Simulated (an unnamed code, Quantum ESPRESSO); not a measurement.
## CdTe (F-43m): third-order response

Which lines does CdTe (F-43m) show in Raman and infrared spectra?

Method: DFT LDA, scalar-relativistic, plane waves, PseudoDojo norm-conserving pseudopotentials, in Quantum ESPRESSO 8.0 development, patched.

Most raw output is cut from this account.

The database entry behind the starting cell differs from later determinations by our own check (an axis about 1.1 % short against later determinations), so it need not match the best structure at ambient conditions.

In doubt: the program warns that the response may not be converged on this k-mesh (step 10), which bears on the force constants and all frequencies.

## (1) The starting structure

The structure is cubic, space group F-43m (No. 216). The conventional cell has a = 6.410 Å, b = 6.410 Å, c = 6.410 Å, α = 90.00°, β = 90.00°, γ = 90.00°. Nearest to Cd lie 4 Te at 2.78 Å. Te has 4 Cd at 2.78 Å nearest. Farther neighbours and most contacts between anions are not listed.

As a file:

```cif
data_structure
_symmetry_space_group_name_H-M 'P 1'
_symmetry_Int_Tables_number 1
_cell_length_a 4.5326
_cell_length_b 4.5326
_cell_length_c 4.5326
_cell_angle_alpha 60.000
_cell_angle_beta 60.000
_cell_angle_gamma 60.000
_cell_volume 65.84
loop_
_atom_site_label
_atom_site_type_symbol
_atom_site_fract_x
_atom_site_fract_y
_atom_site_fract_z
_atom_site_occupancy
Cd1 Cd 0.00000 0.00000 0.00000 1
Te2 Te 0.25000 0.25000 0.25000 1
```

## (2) A first look

Before anything dear is run, a loose run with smearing shows whether this is a metal and how far the cell is from rest.

File probe.in:

```
&CONTROL
  calculation = 'scf'
  prefix      = 'x'
  outdir      = './tmp'
  pseudo_dir  = './pseudo'
  tprnfor     = .true.
  tstress     = .true.
  verbosity   = 'high'
/
&SYSTEM
  ibrav       = 2
  celldm(1)   = 12.11314446
  nat         = 2
  ntyp        = 2
  ecutwfc     = 102.0
  occupations = 'smearing'
  smearing    = 'gaussian'
  degauss     = 0.01
/
&ELECTRONS
  conv_thr         = 1.0d-07
  mixing_beta      = 0.7
  electron_maxstep = 100
/
ATOMIC_SPECIES
 Cd    112.4140  Cd.upf
 Te    127.6000  Te.upf
ATOMIC_POSITIONS crystal
 Cd     0.000000000   0.000000000   0.000000000
 Te     0.250000000   0.250000000   0.250000000
K_POINTS automatic
 6 6 6 0 0 0
```

On the command line:

```bash
$ OMP_NUM_THREADS=1 mpirun -n 8 pw.x -nk 8 -in probe.in > probe.out
```

Read from the output:

```yaml
volume_per_atom: 32.92 Å³
pressure: 0.05500 GPa
gap_on_the_k_mesh: 0.6080 eV
```

A gap of 0.61 eV opens on this mesh, so the crystal is taken as an insulator; the start stands at 0.055 GPa.

## (3) Relaxing the cell and atoms

The relaxation runs at a cutoff a fifth above that of the response, since stress converges more slowly with the basis than frequencies do. Forces and stress are brought to rest with tight thresholds.

File relax.in:

```
&CONTROL
  calculation   = 'vc-relax'
  prefix        = 'x'
  outdir        = './tmp'
  pseudo_dir    = './pseudo'
  tprnfor       = .true.
  tstress       = .true.
  forc_conv_thr = 2.0d-05
  etot_conv_thr = 1.0d-07
  nstep         = 40
/
&SYSTEM
  ibrav       = 2
  celldm(1)   = 12.11314446
  nat         = 2
  ntyp        = 2
  ecutwfc     = 122
  occupations = 'fixed'
  nbnd        = 20
/
&ELECTRONS
  conv_thr         = 1.0d-11
  mixing_beta      = 0.7
  electron_maxstep = 100
/
&IONS
/
&CELL
  press_conv_thr = 0.2
/
ATOMIC_SPECIES
 Cd    112.4140  Cd.upf
 Te    127.6000  Te.upf
ATOMIC_POSITIONS crystal
 Cd     0.000000000   0.000000000   0.000000000
 Te     0.250000000   0.250000000   0.250000000
K_POINTS automatic
 8 8 8 0 0 0
```

On the command line:

```bash
$ OMP_NUM_THREADS=1 mpirun -n 8 pw.x -nk 8 -in relax.in > relax.out
```

Little changed from the start: no atom moved by 0.005 Å and no cell edge by 0.1 %.

The last row of the table of steps is pw.x's closing run on a basis chosen anew for the final cell, so its energy can jump.

This step gave:

```
volume per atom   : 33.00 Å³
pressure          : 0 GPa
gap on the k-mesh : 0.6041 eV
```

The volume changes by +0.2 % from the cell with which this run began.

## (4) Ground state

The response is built on this ground state, so it is converged far tighter than an energy would need. With a gap, occupations are fixed, which also allows the response to an electric field.

File scf.in:

```
&CONTROL
  calculation = 'scf'
  prefix      = 'x'
  outdir      = './tmp'
  pseudo_dir  = './pseudo'
  tprnfor     = .true.
  tstress     = .true.
/
&SYSTEM
  ibrav       = 2
  celldm(1)   = 12.12211463
  nat         = 2
  ntyp        = 2
  ecutwfc     = 102.0
  occupations = 'fixed'
  nbnd        = 20
/
&ELECTRONS
  conv_thr         = 1.0d-12
  mixing_beta      = 0.7
  electron_maxstep = 100
/
ATOMIC_SPECIES
 Cd    112.4140  Cd.upf
 Te    127.6000  Te.upf
ATOMIC_POSITIONS crystal
 Cd     0.000000000   0.000000000   0.000000000
 Te     0.250000000   0.250000000   0.250000000
K_POINTS automatic
 8 8 8 0 0 0
```

On the command line:

```bash
$ OMP_NUM_THREADS=1 mpirun -n 8 pw.x -nk 8 -in scf.in > scf.out
```

This step gave:

- pressure: -0.04400 GPa
- gap on the k-mesh: 0.6039 eV

The cell stands at -0.044 GPa, close enough for phonons.

## (5) Linear response at Γ

At q = 0 one unit cell holds all displacements; symmetry groups them into irreducible representations that are solved one by one. The response to a field gives ε∞ and the Born charges, which polar modes need. Third-order response adds the Raman tensors.

File ph.in:

```
phonons
&INPUTPH
  prefix = 'x'
  outdir = './tmp'
  fildyn = 'g.dyn'
  tr2_ph = 1.0d-18
  epsil  = .true.
  lraman = .true.
  elop   = .true.
/
0.000000000000 0.000000000000 0.000000000000
```

On the command line:

```bash
$ OMP_NUM_THREADS=1 mpirun -n 8 ph.x -nk 8 -in ph.in > ph.out
```

Numbers from this step:

- miss of the charge sum rule: 0.08764 e
- largest acoustic frequency at the zone centre before the sum rule: -2.13 cm⁻¹
- highest optical zone-centre mode (no LO-TO term): 148.3 cm⁻¹
- lowest optical zone-centre mode: 148.3 cm⁻¹
- mean high-frequency dielectric constant: 13.30
- largest Born charge in size (third of the trace): 2.286 e

Born charge (rows field, columns displacement), before the sum rule (e), principal values of the symmetric part by kind of site:

```
atom  atoms with these values    low  middle   high   mean
 Cd1                        1   2.20    2.20   2.20   2.20
 Te2                        1  -2.29   -2.29  -2.29  -2.29
```

In full for Cd1:

```
2.20 0.00 0.00
0.00 2.20 0.00
0.00 0.00 2.20
```

High-frequency dielectric tensor:

```
13.30  0.00  0.00
 0.00 13.30  0.00
 0.00  0.00 13.30
```

The acoustic modes at Γ come out as far as 2.1 cm⁻¹ from zero, where they should vanish, a small numerical error; the Born charges miss their sum rule by 0.088 e, too much: mesh or cutoff is short for the field response.

## (6) Modes with the sum rule

A rigid shift of the crystal must cost nothing, but grids and finite bases break this; the acoustic sum rule is imposed before the matrix is diagonalised again. With Born charges the intensities follow, and the static dielectric tensor.

File dynmat.in:

```
&INPUT
  fildyn = 'g.dyn'
  asr    = 'simple'
  fileig = 'dynmat.eig'
  lperm  = .true.
/
```

On the command line:

```bash
$ dynmat.x -in dynmat.in > dynmat.out
```

This step gave:

- mean static dielectric constant: 16.15

Unit eigenvectors of the mass-weighted matrix after the sum rule; no LO-TO term. The modes at Γ (shares of kinetic energy by element, %):

```
mode  frequency (cm⁻¹)  symmetry  Cd %  Te %
   1               0.0  acoustic    47    53
   2               0.0  acoustic    47    53
   3               0.0  acoustic    47    53
   4             148.3        T2    53    47
   5             148.3        T2    53    47
   6             148.3        T2    53    47
```

Displacements in mode 5 (148.3 cm⁻¹), the largest set to 1:
```
Cd1  0.00  1.00  0.00
Te2  0.00 -0.88  0.00
```

Degenerate modes summed, no LO-TO term. Lines of the infrared spectrum (strongest = 100):

```
position (cm⁻¹)  lines merged  label  IR intensity, relative
            148             3     T2                     100
```

Degenerate modes summed. Lines of the Raman spectrum (strongest = 100):

```
position (cm⁻¹)  lines merged  label  Raman activity, relative
            148             3     T2                       100
```

Static dielectric tensor (ions relaxed, fixed cell):

```
16.15  0.00  0.00
 0.00 16.15  0.00
 0.00  0.00 16.15
```

The rule moves no optical mode by more than 0.1 cm⁻¹.

## (7) Sum rules set otherwise (asr crystal)

The rule can be imposed in more than one way; the choices should agree where the raw error is small.

File dynmat.in:

```
&INPUT
  fildyn = 'g.dyn'
  asr    = 'crystal'
  fileig = 'dynmat.eig'
  lperm  = .true.
/
```

On the command line:

```bash
$ dynmat.x -in dynmat.in > dynmat.out
```

Zone-centre frequencies as printed; negative means imaginary. Modes:

```
mode  frequency (cm⁻¹)
   1                 0
   2                 0
   3                 0
   4             148.3
   5             148.3
   6             148.3
```

Against the first rule no mode moves by more than 0.1 cm⁻¹.

## (8) Sum rules set otherwise: a sum rule for molecules or wires on a crystal

This rule also removes rotations, which suits molecules and not a crystal; it is tried to see the harm.

File dynmat.in:

```
&INPUT
  fildyn = 'g.dyn'
  asr    = 'zero-dim'
  fileig = 'dynmat.eig'
  lperm  = .true.
/
```

On the command line:

```bash
$ dynmat.x -in dynmat.in > dynmat.out
```

The program raised no error, yet the settings are not those of a careful run.

The fault: a sum rule for molecules or wires on a crystal; 2 optical modes are projected out to zero frequency, as if they were rotations, and the static dielectric tensor is spoilt.

For a crystal the rule has to be 'simple' or 'crystal'.

Zone-centre frequencies as printed; negative means imaginary. Modes:

```
mode  frequency (cm⁻¹)
   1                 0
   2                 0
   3                 0
   4                 0
   5                 0
   6             148.3
```

## (9) The LO-TO splitting (1 0 0)

A longitudinal polar mode sets up a macroscopic field that stiffens it; the term hangs on the direction from which q goes to zero.

File dynmat.in:

```
&INPUT
  fildyn = 'g.dyn'
  asr    = 'simple'
  fileig = 'dynmat.eig'
  q(1)   = 1.0
  q(2)   = 0.0
  q(3)   = 0.0
/
```

On the command line:

```bash
$ dynmat.x -in dynmat.in > dynmat.out
```

Read from the output:

```
highest mode moved by the LO-TO term : 163.4 cm⁻¹
```

Zone-centre frequencies as printed; negative means imaginary. Modes:

```
mode  frequency (cm⁻¹)
   1                 0
   2                 0
   3                 0
   4             148.3
   5             148.3
   6             163.4
```

The field moves one mode, from 148 to 163 cm⁻¹; the others stay.

## (10) A second program

The same cell goes through another code at the same cutoff. The files are of one family, but the unnamed code's library holds files of its own making for some heavy elements, so those for Te may differ. Its k mesh is centred on Γ.

This step: DFT LDA, scalar-relativistic, plane waves, norm-conserving pseudopotentials of its library (PseudoDojo's, some remade) (unnamed code).

File input.yaml:

```yaml
crystal:
  lattice:
    - [-3.2073734054, 0.0, 3.2073734054]
    - [0.0, 3.2073734054, 3.2073734054]
    - [-3.2073734054, 3.2073734054, 0.0]
  atoms:
    - { symbol: Cd, position: [0.0, 0.0, 0.0] }
    - { symbol: Te, position: [0.25, 0.25, 0.25] }
kpoints:
  mp_grid: { grid: [8, 8, 8] }
hamiltonian:
  xc: lda
  pseudopotentials: { kind: nc, accuracy: standard }
scf:
  occupations: { method: fixed }
output:
  eigenvalues: true
basis:
  ecutwfc: 1387.781
phonons:
  method: dfpt
  dielectric: true
  rigid_motions: translations
  raman: true
```

On the command line:

```bash
$ dft run input.yaml --threads 8 --pin off --max-ram 32768MiB --backend cpu --events-out ev --progress --plain --runs-dir out
```

It took 5.2 min on 8 threads; peak memory 4.4 GiB; 41 min of CPU time.

Read from the output:

```yaml
gap_on_the_k_mesh: 0.6012 eV
sum_rule_residual_before_enforcement: 6.64e-4 eV/Å²
miss_of_the_charge_sum_rule: 6.22e-4 e
estimated_error_of_the_dielectric_tensor: 0.02582
estimated_error_of_the_born_charges: 0.02228 e
highest_optical_zone_centre_mode_no_lo_to_term: 147.4 cm⁻¹
lowest_optical_zone_centre_mode: 147.4 cm⁻¹
mean_high_frequency_dielectric_constant: 9.275
largest_born_charge_in_size_third_of_the_trace: 2.135 e
mean_static_dielectric_constant: 11.89
highest_mode_moved_by_the_lo_to_term: 166.9 cm⁻¹
```

Transverse modes. Infrared lines, with heights relative to the strongest:

```
position (cm⁻¹)  label  IR intensity ((D/Å)²/amu), degenerate modes summed, relative
            147     T2                                                           100
```

Activity x (w_L - w)^4 (n + 1)/w, 532 nm, 300 K. Raman lines, with heights relative to the strongest:

```
position (cm⁻¹)  label  Stokes intensity, strongest 100
            147     T2                              100
```

The log warns that the force constants on this k mesh are to be taken as unconverged.

## (11) The two compared: QE PseudoDojo and the unnamed code, library NC

Numbers from this step:

```yaml
root_mean_square_difference: 0.92 cm⁻¹
largest_difference: 0.92 cm⁻¹
```

Frequencies side by side, by row:

```
q (reciprocal lattice)  mode  QE PseudoDojo (cm⁻¹)  unnamed, library NC (cm⁻¹)
                 0 0 0     1                     0                          0
                 0 0 0     2                     0                          0
                 0 0 0     3                     0                          0
                 0 0 0     4                 148.3                      147.4
                 0 0 0     5                 148.3                      147.4
                 0 0 0     6                 148.3                      147.4
```

The two runs side by side. Further quantities:

```
                                                                               quantity  QE PseudoDojo  unnamed, library NC
                                                                                mean ε∞           13.3               9.275
largest Born charge in size (e; the first before, the second after the charge sum rule)          2.286               2.135
                                                       summed IR intensity ((D/Å)²/amu)          5.821               5.277
                                                         summed Raman activity (Å⁴/amu)          745.7                 4.2
```

At the zone centre the largest difference (acoustic modes at Γ apart) is 0.6 % of the highest mode; the summed Raman activity differs by 17655 %.

## (12) What came out

```json
{
  "space group after relaxation": "F-43m",
  "volume per atom": "33.0 Å³",
  "gap on the k-mesh": "0.604 eV",
  "highest optical zone-centre mode (no LO-TO term)": "148.3 cm⁻¹",
  "highest mode moved by the LO-TO term (probably not converged in the k mesh)": "163.4 cm⁻¹",
  "mean high-frequency dielectric constant (probably not converged in the k mesh)": "13.3",
  "largest Born charge in size (third of the trace) (probably not converged in the k mesh)": "2.29 e",
  "mean static dielectric constant (probably not converged in the k mesh)": "16.2",
  "imaginary optical modes at the zone centre (no q mesh in this session)": "none",
  "largest difference from the unnamed code, library NC": "0.92 cm⁻¹"
}
```

The largest Raman activity of CdTe (F-43m) lies at 148 cm⁻¹ and the strongest infrared line at 148 cm⁻¹ (transverse modes). At the LDA level the optical modes of CdTe (F-43m) at the zone centre (no LO-TO term) lie at 148 cm⁻¹. Along the directions run, the highest mode that the macroscopic field moves lies at 163 cm⁻¹. Lattice motion raises the mean dielectric constant from 13.30 to 16.15. The Born charges miss their sum rule by 0.088 e, a sign that the k mesh or the cutoff is short for the field response. The Raman intensities rest on static tensors of the transverse modes; green light lies near or above this gap, where resonance changes them. ε∞, the Born charges and what follows from them are probably not converged in the k mesh. The Lyddane-Sachs-Teller relation holds: (ωLO/ωTO)² is 1.21 and ε₀/ε∞ is 1.21. QE PseudoDojo and the unnamed code, library NC agree to 0.92 cm⁻¹ (0.6 % of the highest mode compared) on all solved modes but the acoustic ones at Γ, without the LO-TO term. The highest LO mode, which hangs on the field response, is 163 against 167 cm⁻¹. The mean ε∞ is 13.30 against 9.275: the first is summed on the ground state's k mesh, while the unnamed code refines the mesh of its field response, and the potentials differ. These are harmonic frequencies at zero temperature: anharmonic shifts and linewidths and thermal expansion are left out. Spin-orbit coupling is left out, which can matter for the heavy elements here. The total energies of the two programs lie far apart, so at least one potential file in the unnamed code's library differs from the published one read by the first program. The unnamed code's log warns that force constants on this k mesh are to be taken as unconverged, an error that the frequencies of both programs share. The build is a development version in which the Raman tensors of release 7.5 are mended; dynmat.x leaves out the electro-optic term of LO lines.

[Host names and launcher messages were left out of these logs when they were recorded.]

[Logs are printed without paths, hosts, clocks, repeated set-up lines and the standing remarks that a program may print on its own settings, such as how far it seeks lower states.]

[Hosts, paths, dates, database ids (printed as entryN), source tags and the programs' standing remarks are cut or masked in the printed files.]
